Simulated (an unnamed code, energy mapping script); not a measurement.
# MnSe: energy mapping under PBE+U (4 eV), part 2 of 2

How strongly do the moments of MnSe couple under PBE+U (4 eV)? The plan is to run several orders and fit a Heisenberg model.

PBE with U = 4 eV on Mn d, ortho-atomic projectors; plane waves, U on orthogonalised atomic orbitals unless named otherwise, collinear spin, no spin–orbit coupling.

So far. Step 8 (Run 5 (parallel; cell C, 6 atoms)): The run ends ferromagnetic. For each magnetic atom its energy differs from the parallel run of the first cell by 0.38 meV, an error that one common reference would have brought in. Step 9 (Uncompensated ++− start in cell C (6 atoms)): The run ends ferrimagnetic, 22.98 meV a magnetic atom below the parallel order of its cell.

The database entry behind the starting cell differs from later determinations by our own check (about 0.4 % short), so it need not match the best structure at ambient conditions.

**10. Order 7: parallel, cell D of 6 atoms**

The parallel order again, as the reference for this cell.

This run holds the same structure in another cell (c 8.601 → 9.422 Å, α 102.9 → 90.0°, β 102.9 → 90.0°, γ 90.0 → 120.0°).

File input.yaml:

```yaml
crystal:
  lattice:
    - [0.0, 2.72, 2.72]
    - [-2.72, 0.0, -2.72]
    - [-5.44, -5.44, 5.44]
  atoms:
    - { symbol: Mn, position: [0.0, 0.0, 0.0], spin: 4.5 }
    - { symbol: Mn, position: [0.333333333, 0.666666667, 0.666666667], spin: 4.5 }
    - { symbol: Mn, position: [0.666666667, 0.333333333, 0.333333333], spin: 4.5 }
    - { symbol: Se, position: [0.666666667, 0.333333333, 0.833333333] }
    - { symbol: Se, position: [0.0, 0.0, 0.5] }
    - { symbol: Se, position: [0.333333333, 0.666666667, 0.166666667] }
magnetization:
  spin_polarized: true
kpoints:
  mp_grid: { grid: [8, 8, 3] }
hamiltonian:
  xc: pbe
  hubbard:
    sites:
      - { species: Mn, l: d, u_eff: 4.0 }
      - { site: 0, l: d, u_eff: 4.0, starting_ns: [{ spin: up, occupation_matrix: mn1_major }, { spin: down, occupation_matrix: mn1_minor }] }
      - { site: 1, l: d, u_eff: 4.0, starting_ns: [{ spin: up, occupation_matrix: mn1_major }, { spin: down, occupation_matrix: mn1_minor }] }
      - { site: 2, l: d, u_eff: 4.0, starting_ns: [{ spin: up, occupation_matrix: mn1_major }, { spin: down, occupation_matrix: mn1_minor }] }
    projectors: ortho-atomic
    occupation_matrices:
      mn1_major:
        matrix:
          - [0.993, 0.0, 0.0, 0.0, 0.0]
          - [0.0, 0.998, 0.0, 0.0, 0.0]
          - [0.0, 0.0, 0.998, 0.0, 0.0]
          - [0.0, 0.0, 0.0, 0.993, 0.0]
          - [0.0, 0.0, 0.0, 0.0, 0.998]
      mn1_minor:
        matrix:
          - [0.109, 0.0, 0.0, 0.0, 0.0]
          - [0.0, 0.023, 0.0, 0.0, 0.0]
          - [0.0, 0.0, 0.023, 0.0, 0.0]
          - [0.0, 0.0, 0.0, 0.109, 0.0]
          - [0.0, 0.0, 0.0, 0.0, 0.023]
scf:
  occupations: { method: fermi_dirac, width: 0.05 }
output:
  eigenvalues: true
```

The run is started by

```bash
> dft run input.yaml --threads 4 --pin off --max-ram 8192MiB --backend cpu --events-out ev --progress --plain --runs-dir out
```

Elapsed: 8.2 s, on 4 threads of Arm Neoverse V1, shared host; peak memory 0.72 GiB.

The run ends ferromagnetic. For each magnetic atom its energy differs from the parallel run of the first cell by 0.05 meV, an error that one common reference would have brought in.

**11. Run 8 (uncompensated ++−; cell D, 6 atoms)**

This order reverses 4 of the 12 neighbours at 3.85 Å, 4 of the 6 neighbours at 5.44 Å and 12 of the 24 neighbours at 6.66 Å, counted for an average magnetic atom.

input.yaml, as its differences from that of step 10:

```diff
@@ -8,3 +8,3 @@
     - { symbol: Mn, position: [0.333333333, 0.666666667, 0.666666667], spin: 4.5 }
-    - { symbol: Mn, position: [0.666666667, 0.333333333, 0.333333333], spin: 4.5 }
+    - { symbol: Mn, position: [0.666666667, 0.333333333, 0.333333333], spin: -4.5 }
     - { symbol: Se, position: [0.666666667, 0.333333333, 0.833333333] }
@@ -23,3 +23,3 @@
       - { site: 1, l: d, u_eff: 4.0, starting_ns: [{ spin: up, occupation_matrix: mn1_major }, { spin: down, occupation_matrix: mn1_minor }] }
-      - { site: 2, l: d, u_eff: 4.0, starting_ns: [{ spin: up, occupation_matrix: mn1_major }, { spin: down, occupation_matrix: mn1_minor }] }
+      - { site: 2, l: d, u_eff: 4.0, starting_ns: [{ spin: up, occupation_matrix: mn1_minor }, { spin: down, occupation_matrix: mn1_major }] }
     projectors: ortho-atomic
```

It took 8.7 s on 4 threads; peak memory 0.73 GiB; 34 s of CPU time.

The run ends ferrimagnetic, 37.88 meV a magnetic atom below the parallel order of its cell.

**12. Parallel start in cell E (6 atoms)**

This run holds the same structure in another cell (b 3.847 → 5.440 Å, c 9.422 → 6.663 Å, α 90.0 → 114.1°, β 90.0 → 106.8°, γ 120.0 → 90.0°).

File input.yaml:

```yaml
crystal:
  lattice:
    - [0.0, -2.72, -2.72]
    - [-5.44, 0.0, 0.0]
    - [2.72, 5.44, -2.72]
  atoms:
    - { symbol: Mn, position: [0.666666667, 0.666666667, 0.333333333], spin: 4.5 }
    - { symbol: Mn, position: [0.333333333, 0.333333333, 0.666666667], spin: 4.5 }
    - { symbol: Mn, position: [0.0, 0.0, 0.0], spin: 4.5 }
    - { symbol: Se, position: [0.666666667, 0.166666667, 0.333333333] }
    - { symbol: Se, position: [0.333333333, 0.833333333, 0.666666667] }
    - { symbol: Se, position: [0.0, 0.5, 0.0] }
magnetization:
  spin_polarized: true
kpoints:
  mp_grid: { grid: [7, 7, 7] }
hamiltonian:
  xc: pbe
  hubbard:
    sites:
      - { species: Mn, l: d, u_eff: 4.0 }
      - { site: 0, l: d, u_eff: 4.0, starting_ns: [{ spin: up, occupation_matrix: mn1_major }, { spin: down, occupation_matrix: mn1_minor }] }
      - { site: 1, l: d, u_eff: 4.0, starting_ns: [{ spin: up, occupation_matrix: mn1_major }, { spin: down, occupation_matrix: mn1_minor }] }
      - { site: 2, l: d, u_eff: 4.0, starting_ns: [{ spin: up, occupation_matrix: mn1_major }, { spin: down, occupation_matrix: mn1_minor }] }
    projectors: ortho-atomic
    occupation_matrices:
      mn1_major:
        matrix:
          - [0.993, 0.0, 0.0, 0.0, 0.0]
          - [0.0, 0.998, 0.0, 0.0, 0.0]
          - [0.0, 0.0, 0.998, 0.0, 0.0]
          - [0.0, 0.0, 0.0, 0.993, 0.0]
          - [0.0, 0.0, 0.0, 0.0, 0.998]
      mn1_minor:
        matrix:
          - [0.109, 0.0, 0.0, 0.0, 0.0]
          - [0.0, 0.023, 0.0, 0.0, 0.0]
          - [0.0, 0.0, 0.023, 0.0, 0.0]
          - [0.0, 0.0, 0.0, 0.109, 0.0]
          - [0.0, 0.0, 0.0, 0.0, 0.023]
scf:
  occupations: { method: fermi_dirac, width: 0.05 }
output:
  eigenvalues: true
```

It took 22 s on 4 threads; peak memory 1.1 GiB.

The run ends ferromagnetic. For each magnetic atom its energy differs from the parallel run of the first cell by -0.07 meV, an error that one common reference would have brought in.

**13. Order 10: uncompensated ++−, cell E of 6 atoms**

This order reverses 6.67 of the 12 neighbours at 3.85 Å, 2.67 of the 6 neighbours at 5.44 Å and 8 of the 24 neighbours at 6.66 Å, counted for an average magnetic atom.

input.yaml, as its differences from that of step 12:

```diff
@@ -8,3 +8,3 @@
     - { symbol: Mn, position: [0.333333333, 0.333333333, 0.666666667], spin: 4.5 }
-    - { symbol: Mn, position: [0.0, 0.0, 0.0], spin: 4.5 }
+    - { symbol: Mn, position: [0.0, 0.0, 0.0], spin: -4.5 }
     - { symbol: Se, position: [0.666666667, 0.166666667, 0.333333333] }
@@ -23,3 +23,3 @@
       - { site: 1, l: d, u_eff: 4.0, starting_ns: [{ spin: up, occupation_matrix: mn1_major }, { spin: down, occupation_matrix: mn1_minor }] }
-      - { site: 2, l: d, u_eff: 4.0, starting_ns: [{ spin: up, occupation_matrix: mn1_major }, { spin: down, occupation_matrix: mn1_minor }] }
+      - { site: 2, l: d, u_eff: 4.0, starting_ns: [{ spin: up, occupation_matrix: mn1_minor }, { spin: down, occupation_matrix: mn1_major }] }
     projectors: ortho-atomic
```

The job ended after 21 s (4 threads; peak memory 1.1 GiB; 82 s of CPU time).

The run ends ferrimagnetic, 31.32 meV a magnetic atom below the parallel order of its cell.

**14. From energies to couplings**

Each energy difference is a sum of couplings weighted by the pairs that the order reverses. A few near shells are fitted to the differences by least squares. Energies are those extrapolated to zero occupation width, not the free energies F.

Energies from the parallel order of the same cell:

| order | atoms | energy (meV a magnetic atom) | moments (μB) | moments kept as typed | opposed neighbours at 3.85, 5.44, 6.66 Å |
| --- | --- | --- | --- | --- | --- |
| parallel in cell A | 4 | 0.00 | 4.56 | yes | 0, 0, 0 |
| compensated +− in cell A | 4 | -45.25 | 4.47 | yes | 6, 6, 12 |
| parallel in cell B | 4 | 0.00 | 4.56 | yes | 0, 0, 0 |
| compensated +− in cell B | 4 | -13.50 | 4.54 | yes | 8, 0, 16 |
| parallel in cell C | 6 | 0.00 | 4.56 | yes | 0, 0, 0 |
| uncompensated ++− in cell C | 6 | -22.98 | 4.51 to 4.54 | yes | 5.33, 1.33, 16 |
| parallel in cell D | 6 | 0.00 | 4.56 | yes | 0, 0, 0 |
| uncompensated ++− in cell D | 6 | -37.88 | 4.46 to 4.51 | yes | 4, 4, 12 |
| parallel in cell E | 6 | 0.00 | 4.56 | yes | 0, 0, 0 |
| uncompensated ++− in cell E | 6 | -31.32 | 4.47 to 4.52 | yes | 6.67, 2.67, 8 |

The Heisenberg fit (each pair counts twice, positive J is ferromagnetic):

| pair | distance (Å) | neighbours | J (meV) |
| --- | --- | --- | --- |
| Mn–Mn | 3.85 | 12 | -0.395 |
| Mn–Mn | 5.44 | 6 | -3.03 |
| Mn–Mn | 6.66 | 24 | -0.206 |
| Mn–Mn | 7.69 | 12 | -0.495 |

Adding the shell at 8.60 Å gives -0.23, -2.9, -0.18, -0.53 and -0.13 meV and a mean-field temperature of 86.7 K, an exact solve that tests nothing.

The script's first fit left out a shell that the energies need; these couplings, and the temperatures drawn from them, were computed anew from the same energies.

In mean field these couplings order at 94.6 K, at q = (0.50, 0.50, 0.50) in fractions of the conventional cell's reciprocal vectors, and give a Curie–Weiss temperature of -262 K.

**15. Monte Carlo**

Mean field ignores fluctuations and overstates the ordering temperature, so the model is also sampled. The heat capacity peaks where order sets in.

Classical unit spins with these couplings on 8×8×4 copies of a cell that holds the lowest order (512 spins), heat-bath sweeps, cooled from random directions, 300 sweeps to settle and 900 measured at each temperature.

| T (K) | order along the lowest pattern | net moment | heat capacity (k_B a spin) |
| --- | --- | --- | --- |
| 11.4 | 0.33 | 0.01 | 0.97 |
| 21.1 | 0.38 | 0.01 | 1.09 |
| 30.9 | 0.33 | 0.01 | 1.14 |
| 40.6 | 0.32 | 0.01 | 1.35 |
| 50.4 | 0.29 | 0.02 | 1.84 |
| 55.3 | 0.20 | 0.02 | 1.95 |
| 60.2 | 0.16 | 0.02 | 1.35 |
| 65.0 | 0.13 | 0.02 | 1.06 |
| 74.8 | 0.10 | 0.02 | 0.69 |
| 84.6 | 0.09 | 0.02 | 0.42 |
| 94.3 | 0.08 | 0.02 | 0.41 |
| 104 | 0.07 | 0.02 | 0.26 |

The smoothed heat capacity peaks at 53.1 K. The order column follows one pattern alone; equivalent domains or another pattern share the rest.

**16. Summary of results**

```yaml
lowest_order_tried: compensated +− in cell A
largest_fitted_value_mn_mn_at_5p44_a: -3.03 meV
ordering_temperature_mean_field: 94.6 K
heat_capacity_peak_monte_carlo: 53.1 K
```

What this shows: Of the orders tried, MnSe prefers the order “compensated +− in cell A” under PBE+U (4 eV), with 6 of 12 neighbours at 3.85 Å, 6 of 6 neighbours at 5.44 Å and 12 of 24 neighbours at 6.66 Å opposed, and the heat capacity of the fitted model peaks near 53 K (Monte Carlo, classical spins). The largest fitted coupling is the Mn–Mn pair at 5.44 Å, antiferromagnetic at -3.0 meV, across a ligand at about 180°. The straight metal–ligand–metal path outweighs the right-angled one, the pattern expected of superexchange through one ligand p orbital, which these runs do not test. The orders also reverse pairs at 8.60 Å, which are not fitted, so the fitted values hold their part too. With 5 differences for 4 couplings the fit misses by 1.6 meV at most, a small part of the spread. In the fitted orders moments change by up to 2.3 % against the parallel run of the same cell, so their size stays put. Monte Carlo puts the peak at 0.56 of the mean-field temperature, since mean field leaves out fluctuations. In tests on simple cubic and body-centred models such peaks lay 5 to 6 % under the bulk value. On cooling, the order along the one computed pattern stays at or under 0.49: the model settles in an equivalent domain, a degenerate mixture or another order. The Curie–Weiss temperature is 4.9 times the peak temperature in size, a mark of frustration. The parallel order holds 5 μB a magnetic atom, spin 2.5; the common factor (S+1)/S would raise the classical 53.1 K to 74.3 K, a correction that often overshoots. The classical value and the one scaled by (S+1)/S differ by a factor of 1.4, so closeness of either to the measured temperature is partly a matter of convention.

Calculation against experiment:

| quantity | measured | PBE+U (4 eV), Monte Carlo | PBE+U (4 eV), Monte Carlo × (S+1)/S |
| --- | --- | --- | --- |
| ordering temperature (spin model) (K) | 130 | 53 (-59.2 %) | 74 (-42.8 %) |

Measured values from arxiv:1410.6562 (2014).

How well it matches: The ordering temperature is off by -59.2 % at PBE+U (4 eV), Monte Carlo: a clear miss. Of the levels listed, nearest comes PBE+U (4 eV), Monte Carlo × (S+1)/S (-42.8 %). A U picked for its result is no test. No cell relaxation is part of this session.

[Logs and program files are shortened in this print: banners, set-up blocks, solver, clock and traceback lines can be left out without a mark of their own.]

[Logs are printed without paths, hosts, clocks, repeated set-up lines and the standing remarks that a program may print on its own settings, such as how far it seeks lower states.]

[Hosts, paths, dates, database ids (printed as entryN), source tags and the programs' standing remarks are cut or masked in the printed files.]

[Where a cell is said to come from a database of computed structures, the database is the Materials Project.]
